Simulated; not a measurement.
# I_N (+1) in a 126-atom cell of Si3N4 (P6_3/m)

Wanted: the geometry of I_N at charge +1 in Si3N4 (P6_3/m), and the states that it brings. We take a cell of 126 host atoms with 1 N taken out and 1 I put in.

Main program and level: unnamed code; plane-wave PAW DFT, PBEsol; relaxation and single points of a defect supercell at fixed charge in a uniform background.

### Step 1. The structure

The cell holds 126 atoms: 54 Si, 71 N and 1 I. Its edges and angles: a = 13.206 Å, b = 13.206 Å, c = 8.731 Å, α = 90.0°, β = 90.0°, γ = 120.0°. It derives from Si3N4 (space group P6_3/m). Nearest the centre at fractional (0.576, 0.453, 0.583): I83 at 0.00 Å, Si101 at 1.74 Å, Si59 at 1.74 Å, Si56 at 1.74 Å, N62 at 2.78 Å, N123 at 2.82 Å, N81 at 2.82 Å, N116 at 2.82 Å. The cell carries charge +1.

The host's dielectric constants go in as inputs: (4.29, 4.29, 4.37) for the electrons alone, (8.29, 8.29, 8.25) with the ions, from a response run on this crystal (DFPT, PBEsol) at that run's own cell.

The cell's shortest repeat is 8.7 Å.

The run is spin-polarised, with the moment locked to 1 μB.

### Step 2. Relaxation, PBEsol

Random displacements of about 0.05 Å break the site symmetry at the start, so that the relaxation can reach a distorted minimum if there is one. Forces are taken at one point at (¼, ¼, ¼). The cell holds 1 electron fewer than the neutral one, with a uniform background that keeps it neutral on the whole. The electron count is odd, so at least one spin is unpaired; this run locks the moment at 1 μB.

File qp1_M1.relax/input.yaml:

```yaml
crystal:
  lattice:
    - [11.43668588, 6.60297367, 0.0]
    - [-11.43668588, 6.60297367, 0.0]
    - [0.0, 0.0, 2.91025578]
  atoms:
    - { symbol: Si, position: [0.01950046, 0.80655545, 0.75] }
    - { symbol: Si, position: [0.3528338, 0.47322211, 0.75] }
    - { symbol: Si, position: [0.68616713, 0.13988878, 0.75] }
    - { symbol: Si, position: [0.21294502, 0.01950046, 0.25] }
    - { symbol: Si, position: [0.54627835, 0.68616713, 0.25] }
    - { symbol: Si, position: [0.87961168, 0.3528338, 0.25] }
    - { symbol: Si, position: [0.13988878, 0.45372165, 0.25] }
    - { symbol: Si, position: [0.47322211, 0.12038832, 0.25] }
    - { symbol: Si, position: [0.80655545, 0.78705498, 0.25] }
    - { symbol: Si, position: [0.19344455, 0.21294502, 0.75] }
    - { symbol: Si, position: [0.52677789, 0.87961168, 0.75] }
    - { symbol: Si, position: [0.86011122, 0.54627835, 0.75] }
    - { symbol: Si, position: [0.12038832, 0.6471662, 0.75] }
    - { symbol: Si, position: [0.45372165, 0.31383287, 0.75] }
    - { symbol: Si, position: [0.78705498, 0.98049954, 0.75] }
    - { symbol: Si, position: [0.31383287, 0.86011122, 0.25] }
    - { symbol: Si, position: [0.6471662, 0.52677789, 0.25] }
    - { symbol: Si, position: [0.98049954, 0.19344455, 0.25] }
    - { symbol: "N", position: [0.0, 0.66666667, 0.75] }
    - { symbol: "N", position: [0.33333333, 0.33333333, 0.75] }
    - { symbol: "N", position: [0.66666667, 0.0, 0.75] }
    - { symbol: "N", position: [0.0, 0.33333333, 0.25] }
    - { symbol: "N", position: [0.33333333, 0.0, 0.25] }
    - { symbol: "N", position: [0.66666667, 0.66666667, 0.25] }
    - { symbol: "N", position: [0.21345843, 0.45653274, 0.75] }
    - { symbol: "N", position: [0.54679176, 0.12319941, 0.75] }
    - { symbol: "N", position: [0.8801251, 0.78986608, 0.75] }
    - { symbol: "N", position: [0.09025902, 0.8801251, 0.25] }
    - { symbol: "N", position: [0.42359235, 0.54679176, 0.25] }
    - { symbol: "N", position: [0.75692569, 0.21345843, 0.25] }
    - { symbol: "N", position: [0.12319941, 0.57640765, 0.25] }
    - { symbol: "N", position: [0.45653274, 0.24307431, 0.25] }
    - { symbol: "N", position: [0.78986608, 0.90974098, 0.25] }
    - { symbol: "N", position: [0.21013392, 0.09025902, 0.75] }
    - { symbol: "N", position: [0.54346726, 0.75692569, 0.75] }
    - { symbol: "N", position: [0.87680059, 0.42359235, 0.75] }
    - { symbol: "N", position: [0.1198749, 0.21013392, 0.25] }
    - { symbol: "N", position: [0.45320824, 0.87680059, 0.25] }
    - { symbol: "N", position: [0.78654157, 0.54346726, 0.25] }
    - { symbol: "N", position: [0.24307431, 0.78654157, 0.75] }
    - { symbol: "N", position: [0.57640765, 0.45320824, 0.75] }
    - { symbol: "N", position: [0.90974098, 0.1198749, 0.75] }
  supercell: [1, 1, 3]
  defects: [{ substitution: { at: 82, symbol: I } }]
total_charge: 1
basis:
  ecutwfc: 420
  xc_grid: 2
hamiltonian:
  xc: pbesol
  pseudopotentials: { kind: paw, paw: { folder: soft_1 }, xc_functional: pbe }
kpoints:
  mp_grid: { grid: [1, 1, 1], shift: [0.25, 0.25, 0.25] }
magnetization:
  spin_polarized: true
  initial_magnetization: 1
  spin_locking: { lock_magnetization: hard }
scf:
  occupations: { method: fixed }
  max_iter: 100
output:
  forces: true
  charged_corrections: { epsilon: [4.29, 4.29, 4.37], static_epsilon: [8.29, 8.29, 8.25] }
relax:
  f_tol: 0.02
  max_steps: 80
  random_displacement: { amplitude: 0.05, seed: 1761 }
checkpoint:
  write: "../qp1_M1.relax.run"
  compress: false
  write_wavefunctions: true
  write_every: 100000
```

Started as:

```sh
dft run input.yaml --threads 4 --pin off --max-ram 15073MiB --backend cpu --events-out ev --progress --plain --runs-dir out
```

Numbers of over 12 decimals in the logs are rounded to 6 here.

Output:

```text
[... repeated set-up lines and file paths are left out, and long positions are rounded to six places ...]
Engine: dft, aarch64-unknown-linux-gnu
Pseudopotentials: kind: paw
Pseudopotential: Si, paw, valence charge 4, recommended cutoff 420 eV (normal), soft_1/Si.paw
Pseudopotential: N, paw, valence charge 5, recommended cutoff 420 eV (normal), soft_1/N.paw
Pseudopotential: I, paw, valence charge 17, recommended cutoff 420 eV (normal), soft_1/I.paw
Functional definition: PBEsol
  exchange = pbesol_x
  correlation = pbesol_c
Crystal: 126 atoms, lattice volume = 1318.628 Å³
Basis set: ecut = 420 eV, 25805 PW (Γ), exchange–correlation on 180×180×120 points (8 copies of the dense FFT grid, shifted against one another)
Bands: 420, of which v1, the nominal top of the filled ones, is band 294 counted from 1 (293 counted from 0)
Symmetry: 1 space group operations
k-points: 1
Non-local potential: Si, projectors of the file, l = 0: 2, l = 1: 2, l = 2: 1
Non-local potential: N, projectors of the file, l = 0: 2, l = 1: 2, l = 2: 1
Non-local potential: I, projectors of the file, l = 0: 2, l = 1: 2, l = 2: 2, l = 3: 1
PAW form: soft (Blöchl's): semilocal exchange-correlation on the pseudo side does not see the compensation charge
PAW frozen core: Si, regenerated for the run's functional, and the local potential with it (the file was generated under x = pbe(κ = 0.804, μ = 0.219515), c = pbe(β = 0.066725))
PAW frozen core: N, regenerated for the run's functional, and the local potential with it (the file was generated under x = pbe(κ = 0.804, μ = 0.219515), c = pbe(β = 0.066725))
PAW frozen core: I, regenerated for the run's functional, and the local potential with it (the file was generated under x = pbe(κ = 0.804, μ = 0.219515), c = pbe(β = 0.066725))
PAW one-centre angular grid: Si, 110 points (default); XC on 64 Gauss nodes
PAW one-centre angular grid: N, 110 points (default); XC on 64 Gauss nodes
PAW one-centre angular grid: I, 590 points (default); XC on 64 Gauss nodes
Initial density: superposition of atomic densities (chi_scale 0.1, normalization cell, long waves kept (reshape's long-wave potential 0.23 eV rms))
Starting moments: Σ|m| = 1 μB on 126 of 126 sites
Initial wavefunctions: pseudopotential atomic-orbital guess
Functional: x = pbesol(κ = 0.804, μ = 0.123457), c = pbesol(β = 0.046)
SCF iter   1: F=—  HF=-68083.854519 eV  |F-HF|=—  |Δ(HF+E_count)|=         —  Δρ=7.47e-2 (↑7.44e-2 ↓7.47e-2)  dr2=3.09e2  dr2_m=9.79e-2  M=1.000 μB ∫|m|=1.037 μB  β_m=0.30  ethr=3.10e-3  ⟨swp⟩=7.0  Hψ=3332  notcnv=0  defer=246
preconditioner: auto → Resta (q_TF=auto, 2.384 Å⁻¹)  ε∞=3.5  [insulator: Δε(μ)=0.462 eV  Ē_g=15.387 eV  n_scr=282 (ndim 8)  ℏωp=24.6 eV  f_vac=0.009  ε∞_Penn≈3.5]
spin=Collinear: Resta preconditioning applied to the charge; magnetization (m = ρ↑ − ρ↓) channel mixes plain (no charge-response kernel on spin).
SCF iter   2: F=—  HF=-68009.278445 eV  |F-HF|=—  |Δ(HF+E_count)|=    7.46e1  Δρ=3.81e-2 (↑3.80e-2 ↓3.81e-2)  dr2=7.80e1  dr2_m=4.89e-2  M=1.000 μB ∫|m|=1.031 μB  β_m=0.44  ethr=3.10e-3  ⟨swp⟩=4.0  Hψ=1450  notcnv=0  defer=248
SCF iter   3: F=—  HF=-67987.153170 eV  |F-HF|=—  |Δ(HF+E_count)|=    2.21e1  Δρ=1.41e-2 (↑1.41e-2 ↓1.40e-2)  dr2=5.51e0  dr2_m=7.13e-3  M=1.000 μB ∫|m|=1.086 μB  β_m=0.70  ethr=3.10e-3  ⟨swp⟩=4.0  Hψ=1320  notcnv=0  defer=248
SCF iter   4: F=—  HF=-67986.177707 eV  |F-HF|=—  |Δ(HF+E_count)|=   9.75e-1  Δρ=1.43e-3 (↑1.43e-3 ↓1.43e-3)  dr2=1.35e-1  dr2_m=1.26e-4  M=1.000 μB ∫|m|=1.075 μB  β_m=0.77  ethr=9.38e-4  ⟨swp⟩=4.0  Hψ=1445  notcnv=0  defer=249
SCF iter   5: F=—  HF=-67986.205508 eV  |F-HF|=—  |Δ(HF+E_count)|=   2.78e-2  Δρ=6.81e-4 (↑6.64e-4 ↓6.81e-4)  dr2=2.82e-2  dr2_m=1.63e-5  M=1.000 μB ∫|m|=1.068 μB  β_m=0.82  ethr=2.29e-5  ⟨swp⟩=4.0  Hψ=1102  notcnv=0  defer=249
SCF iter   6: F=—  HF=-67986.216533 eV  |F-HF|=—  |Δ(HF+E_count)|=   1.10e-2  Δρ=3.69e-4 (↑3.69e-4 ↓3.66e-4)  dr2=8.04e-3  dr2_m=1.25e-6  M=1.000 μB ∫|m|=1.066 μB  β_m=0.79  ethr=4.81e-6  ⟨swp⟩=3.5  Hψ=1180  notcnv=0  defer=249
SCF iter   7: F=—  HF=-67986.218614 eV  |F-HF|=—  |Δ(HF+E_count)|=   2.08e-3  Δρ=7.76e-5 (↑7.76e-5 ↓7.67e-5)  dr2=6.46e-4  dr2_m=1.67e-7  M=1.000 μB ∫|m|=1.065 μB  β_m=0.88  ethr=1.37e-6  ⟨swp⟩=2.5  Hψ=1244  notcnv=0  defer=249
SCF iter   8: F=—  HF=-67986.219672 eV  |F-HF|=—  |Δ(HF+E_count)|=   1.06e-3  Δρ=3.83e-5 (↑3.83e-5 ↓3.79e-5)  dr2=1.07e-4  dr2_m=3.13e-8  M=1.000 μB ∫|m|=1.065 μB  β_m=0.91  ethr=1.10e-7  ⟨swp⟩=2.5  Hψ=1185  notcnv=0  defer=249
SCF iter   9: F=—  HF=-67986.219812 eV  |F-HF|=—  |Δ(HF+E_count)|=   1.40e-4  Δρ=2.33e-5 (↑2.33e-5 ↓2.33e-5)  dr2=2.93e-5  dr2_m=1.02e-8  M=1.000 μB ∫|m|=1.065 μB  β_m=0.79  ethr=1.82e-8  ⟨swp⟩=2.5  Hψ=1174  notcnv=0  defer=249
SCF iter  10: F=-67986.219818 eV  HF=-67986.219818 eV  |F-HF|=6.39e-7  |Δ(HF+E_count)|=   5.37e-6  Δρ=4.05e-6 (↑4.05e-6 ↓3.95e-6)  dr2=8.03e-7  dr2_m=8.72e-10  M=1.000 μB ∫|m|=1.065 μB  ethr=1.70e-9  ⟨swp⟩=4.5  Hψ=2448  notcnv=0
SCF 1 converged in 10 iterations: F = -67986.219818 eV  dr2 = 8.03e-7
  greatest PAW one-centre occupation: 1.002 electrons in one spin orbital (limit 2), on the I atom at site 82 (counted from 0), in its partial waves of l = 2
relax step   1: F+E_penalty+E_count = -67986.21981820 eV  Δ(F+E_penalty+E_count) = +0.000e0 eV  max|allowed force component| = 4.416e1 eV/Å  Δτ_max = 0.0000 Å  (10 SCF iters, dr2 threshold 1.00e-5 eV, accepted)
[... the SCF cycles and remarks between the steps are left out from here to the last step ...]
relax step   2: F+E_penalty+E_count = -68003.32706933 eV  Δ(F+E_penalty+E_count) = -1.711e1 eV  max|allowed force component| = 2.011e1 eV/Å  Δτ_max = 0.1949 Å  (6 SCF iters, dr2 threshold 1.00e-4 eV, accepted)
relax step   3: F+E_penalty+E_count = -68012.22380650 eV  Δ(F+E_penalty+E_count) = -8.897e0 eV  max|allowed force component| = 8.584e0 eV/Å  Δτ_max = 0.1949 Å  (7 SCF iters, dr2 threshold 1.00e-4 eV, accepted)
relax step   4: F+E_penalty+E_count = -68015.96829009 eV  Δ(F+E_penalty+E_count) = -3.744e0 eV  max|allowed force component| = 4.153e0 eV/Å  Δτ_max = 0.1947 Å  (6 SCF iters, dr2 threshold 1.00e-4 eV, accepted)
relax step   5: F+E_penalty+E_count = -68017.73635154 eV  Δ(F+E_penalty+E_count) = -1.768e0 eV  max|allowed force component| = 1.374e0 eV/Å  Δτ_max = 0.1951 Å  (7 SCF iters, dr2 threshold 1.00e-4 eV, accepted)
relax step   6: F+E_penalty+E_count = -68018.18055730 eV  Δ(F+E_penalty+E_count) = -4.442e-1 eV  max|allowed force component| = 1.101e0 eV/Å  Δτ_max = 0.1949 Å  (5 SCF iters, dr2 threshold 1.00e-4 eV, accepted)
relax step   7: F+E_penalty+E_count = -68018.48921735 eV  Δ(F+E_penalty+E_count) = -3.087e-1 eV  max|allowed force component| = 1.104e0 eV/Å  Δτ_max = 0.1945 Å  (6 SCF iters, dr2 threshold 1.00e-4 eV, accepted)
relax step   8: F+E_penalty+E_count = -68018.60263112 eV  Δ(F+E_penalty+E_count) = -1.134e-1 eV  max|allowed force component| = 7.718e-1 eV/Å  Δτ_max = 0.1916 Å  (5 SCF iters, dr2 threshold 1.00e-4 eV, accepted)
relax step   9: F+E_penalty+E_count = -68018.66573074 eV  Δ(F+E_penalty+E_count) = -6.310e-2 eV  max|allowed force component| = 2.043e-1 eV/Å  Δτ_max = 0.0274 Å  (5 SCF iters, dr2 threshold 1.00e-4 eV, accepted)
relax step  10: F+E_penalty+E_count = -68018.67476174 eV  Δ(F+E_penalty+E_count) = -9.031e-3 eV  max|allowed force component| = 2.364e-1 eV/Å  Δτ_max = 0.0322 Å  (5 SCF iters, dr2 threshold 2.92e-6 eV, accepted)
relax step  11: F+E_penalty+E_count = -68018.68021184 eV  Δ(F+E_penalty+E_count) = -5.450e-3 eV  max|allowed force component| = 3.968e-2 eV/Å  Δτ_max = 0.0237 Å  (5 SCF iters, dr2 threshold 3.91e-6 eV, accepted)
relax step  12: F+E_penalty+E_count = -68018.68085156 eV  Δ(F+E_penalty+E_count) = -6.397e-4 eV  max|allowed force component| = 2.368e-2 eV/Å  Δτ_max = 0.0087 Å  (5 SCF iters, accepted)
SCF iter   1: F=—  HF=-68018.681597 eV  |F-HF|=—  |Δ(HF+E_count)|=         —  Δρ=6.87e-5 (↑6.86e-5 ↓6.87e-5)  dr2=2.02e-4  dr2_m=1.64e-7  M=1.000 μB ∫|m|=1.039 μB  β_m=0.30  ethr=3.76e-7  ⟨swp⟩=5.5  Hψ=1608  notcnv=0  defer=249
SCF iter   2: F=—  HF=-68018.681564 eV  |F-HF|=—  |Δ(HF+E_count)|=   3.38e-5  Δρ=4.92e-5 (↑4.91e-5 ↓4.92e-5)  dr2=1.02e-4  dr2_m=8.75e-8  M=1.000 μB ∫|m|=1.039 μB  β_m=0.65  ethr=3.44e-8  ⟨swp⟩=1.0  Hψ=856  notcnv=0  defer=249
SCF iter   3: F=—  HF=-68018.681536 eV  |F-HF|=—  |Δ(HF+E_count)|=   2.74e-5  Δρ=8.24e-6 (↑8.24e-6 ↓8.14e-6)  dr2=2.06e-6  dr2_m=2.34e-9  M=1.000 μB ∫|m|=1.039 μB  β_m=0.66  ethr=1.73e-8  ⟨swp⟩=2.0  Hψ=1183  notcnv=0  defer=249
SCF iter   4: F=—  HF=-68018.681052 eV  |F-HF|=—  |Δ(HF+E_count)|=   4.84e-4  Δρ=2.99e-6 (↑2.97e-6 ↓2.99e-6)  dr2=3.12e-7  dr2_m=3.92e-10  M=1.000 μB ∫|m|=1.039 μB  β_m=0.75  ethr=3.51e-10  ⟨swp⟩=2.0  Hψ=1119  notcnv=0  defer=249
SCF iter   5: F=-68018.681052 eV  HF=-68018.681052 eV  |F-HF|=1.54e-8  |Δ(HF+E_count)|=   3.69e-8  Δρ=1.19e-6 (↑1.19e-6 ↓1.18e-6)  dr2=7.40e-8  dr2_m=7.24e-11  M=1.000 μB ∫|m|=1.039 μB  ethr=1.70e-11  ⟨swp⟩=4.0  Hψ=2057  notcnv=0
SCF 13 converged in 5 iterations: F = -68018.681052 eV  dr2 = 7.40e-8
relax step  13: F+E_penalty+E_count = -68018.68105235 eV  Δ(F+E_penalty+E_count) = -2.008e-4 eV  max|allowed force component| = 1.240e-2 eV/Å  Δτ_max = 0.0042 Å  (5 SCF iters, accepted)
NSCF: frozen V_eff on 1 k-points
the band table was solved once a step of the walk had ended and its energy, with any forces and stress, was formed, with the checks that follow a solve (4423 applications of the Hamiltonian). They found nothing against the state; [...]
SCF converged after 5 iterations
Magnetization: 1.0000 μB (294.0000 up, 293.0000 down)
Absolute magnetization: 1.0394 μB (∫|ρ↑−ρ↓|, with the PAW one-centre terms)
Spin contamination: 0.0016 ħ² per cell (⟨S²⟩ above its minimum at these occupations)
Per-site moments (μB) at R_I (Å): [(0.00025018, 0.712690), (6.714822111798783e-5, 0.714531), (2.110897799148771e-6, 0.714590), [... 123 left out ...]
Free energy (F): -68018.681052 eV
Harris-Foulkes:  -68018.681052 eV  (|F-HF|=1.54e-8)
Internal energy: -68018.681052 eV  (E = F + TS)
E sigma→0 (E₀):  -68018.681052 eV
Fermi energy:    10.799201 (↑ 10.799201, ↓ 8.269835) eV
--- Per-component energies (eV) ---
  E_band       = 264.153084
  E_kinetic    = 12000.236052
  E_local      = -19920.681759  (includes V_loc(G=0)·N_el)
  E_nonlocal   = 3760.447894
  E_hartree    = 7252.018177
  E_xc         = -7424.915955
  E_vxc        = -8171.019199  (∫ρ·V_xc dr)
  E_paw        = -40377.364673  (= ΣΔE_a)
  E_vpaw       = -1908.927778  (= ΣTr[D̂ρ^β])
  E_aug_tail   = 0.061291  (compensation charges beyond the density's cutoff)
  E_ewald      = -23312.593509
  E_core_change = 4.111430  (= ΣΔE_core)
  E_smearing   = -0.000000  (= −TS)
  E_closure    = 0.000000  (closes the sum)
  E_deformation_potential = 16.544081  (in the stress; not in F)
  Σ components = -68018.681052   (vs F -68018.681052, Δ=0.00e0)
--- Forces (eV/Å), atoms counted from 1 ---
  atom   1  Si    -0.00104745     0.00071602     0.00157092
  atom   2  Si     0.00279404    -0.00149868    -0.00023983
  [... 53 atoms left out ...]
  atom  56  Si     0.00038970     0.00888519     0.00148545
  [... 2 atoms left out ...]
  atom  59  Si     0.00309941    -0.00694297    -0.00078997
  [... 2 atoms left out ...]
  atom  62  N      0.00071745     0.00219272     0.00025971
  [... 3 atoms left out ...]
  atom  66  N     -0.00285872    -0.00259941     0.00099484
  [... 7 atoms left out ...]
  atom  74  N      0.00033017    -0.00444337    -0.00339081
  [... 6 atoms left out ...]
  atom  81  N     -0.00076889     0.00183509    -0.00186169
  [... 1 atom left out ...]
  atom  83  I      0.00401698     0.00077684    -0.00644587
  [... 17 atoms left out ...]
  atom 101  Si    -0.00103284     0.00634589     0.00712996
  [... 14 atoms left out ...]
  atom 116  N     -0.00229430    -0.00596329     0.00195004
  [... 6 atoms left out ...]
  atom 123  N     -0.00520901    -0.00208982     0.00067873
  [... 3 atoms left out ...]
  max |Σ_I F_I| component: 1.95e-4 eV/Å
--- Charged-cell corrections in eV (Makov–Payne, q = +1.000 e, ε = [8.290, 8.290, 8.250]) ---
  F (periodic)     = -68018.681052  (uncorrected; the corrections below are reported, never added to it)
  E_corr1          = +0.218289  (monopole, q²α_M/2ε̄L, of the cell on which ε is isotropic)
  F Makov-Payne    = -68018.462763  (F + E_corr1; no measured alignment; for a localised charge, not one spread in a band: unchecked)
  no potential alignment in this run, which stands beside a crystal: run the host's input off dft write-host-input, and read the two finished runs by dft place-levels (neither reads a slab, a wire or a sheet, whose cell leaves a vacuum)
--- Band table (eV) ---
  k-point 0 ↑: bands = ["-36.6681", "-36.6521", "-36.5838", "-36.5300", [... 412 left out ...] "17.3699", "17.3880", "17.4080", "17.4439"]
  k-point 0 ↓: bands = ["-36.6669", "-36.6505", "-36.5826", "-36.5283", [... 412 left out ...] "17.3816", "17.3999", "17.4225", "17.4515"]
--- Relaxed structure (13 steps of the walk, 13 accepted, 0 SCFs on fresh bases) ---
  F+E_penalty+E_count = -68018.68105235 eV   max|allowed force component| = 1.240e-2 eV/Å
  atoms:
    - { symbol: Si, position: [0.021251, 0.809799, 0.250166] }
    - { symbol: Si, position: [0.352111, 0.471820, 0.250296] }
    [... 53 atoms left out ...]
    - { symbol: Si, position: [0.380738, 0.241388, 0.585097] }
    [... 2 atoms left out ...]
    - { symbol: Si, position: [0.674561, 0.553773, 0.360080] }
    [... 2 atoms left out ...]
    - { symbol: N, position: [0.318735, 0.326648, 0.583793] }
    [... 3 atoms left out ...]
    - { symbol: N, position: [0.669201, 0.673916, 0.421017] }
    [... 7 atoms left out ...]
    - { symbol: N, position: [0.431036, 0.219595, 0.409539] }
    [... 6 atoms left out ...]
    - { symbol: N, position: [0.803322, 0.558437, 0.412760] }
    [... 1 atom left out ...]
    - { symbol: I, position: [0.593917, 0.406384, 0.573924] }
    [... 17 atoms left out ...]
    - { symbol: Si, position: [0.663747, 0.542000, 0.779535] }
    [... 14 atoms left out ...]
    - { symbol: N, position: [0.434751, 0.223453, 0.759638] }
    [... 6 atoms left out ...]
    - { symbol: N, position: [0.801215, 0.559753, 0.755833] }
    [... 3 atoms left out ...]
```

Run time: 12 min. Hardware: 4 threads of Arm Neoverse V1, shared host; peak memory 5.7 GiB; 48 min of CPU time.

The steps of the relaxation:

```csv
step,energy less that of the first step (eV),largest force component (eV/Å)
1,0.0000,44.1599
2,-17.1073,20.1099
3,-26.0040,8.5841
4,-29.7485,4.1529
5,-31.5165,1.3744
6,-31.9607,1.1006
7,-32.2694,1.1039
8,-32.3828,0.7718
9,-32.4459,0.2043
10,-32.4549,0.2364
11,-32.4604,0.0397
12,-32.4610,0.0237
13,-32.4612,0.0124
```

The atoms that moved most (Å, from the sites as typed, ahead of the random displacement, the mean shift of all atoms taken out):

```csv
atom,dx,dy,dz,length
Si56,-0.008,-0.958,0.015,0.959
I83,0.734,-0.192,-0.083,0.763
Si59,0.003,0.361,-0.494,0.612
Si101,0.014,0.212,0.258,0.334
N74,-0.025,-0.322,-0.063,0.328
N116,-0.026,-0.272,0.084,0.285
N76,0.045,0.214,0.009,0.219
N81,0.019,0.212,-0.034,0.215
```

The largest force component ends at 0.0124 eV/Å, within the tolerance of 0.02 eV/Å. The energy fell by 32.46 eV, counted from the randomly displaced start.

Neighbours of I83 at the end:

```csv
atom,distance (Å)
Si101,2.373
Si59,2.517
Si56,2.559
N74,2.732
N116,2.794
N81,2.847
N123,2.928
N41,2.950
```

Among the atoms that came to bonding distance: Si59–Si17 2.35 Å (from 2.91); Si56–Si52 2.51 Å (from 3.00); Si56–N76 1.92 Å (from 3.09).

[end of part 1 of 2]

[Logs are printed without paths, hosts, clocks, repeated set-up lines and the standing remarks that a program may print on its own settings, such as how far it seeks lower states.]

[Hosts, paths, dates, database ids (printed as entryN), source tags and the programs' standing remarks are cut or masked in the printed files.]

[A defect's name tells the site on which it was built; relaxed atoms can leave that site.]

[For some hosts the program warned that the k-mesh of the response run may be too coarse for force constants and the static dielectric constant; such warnings are not shown here.]
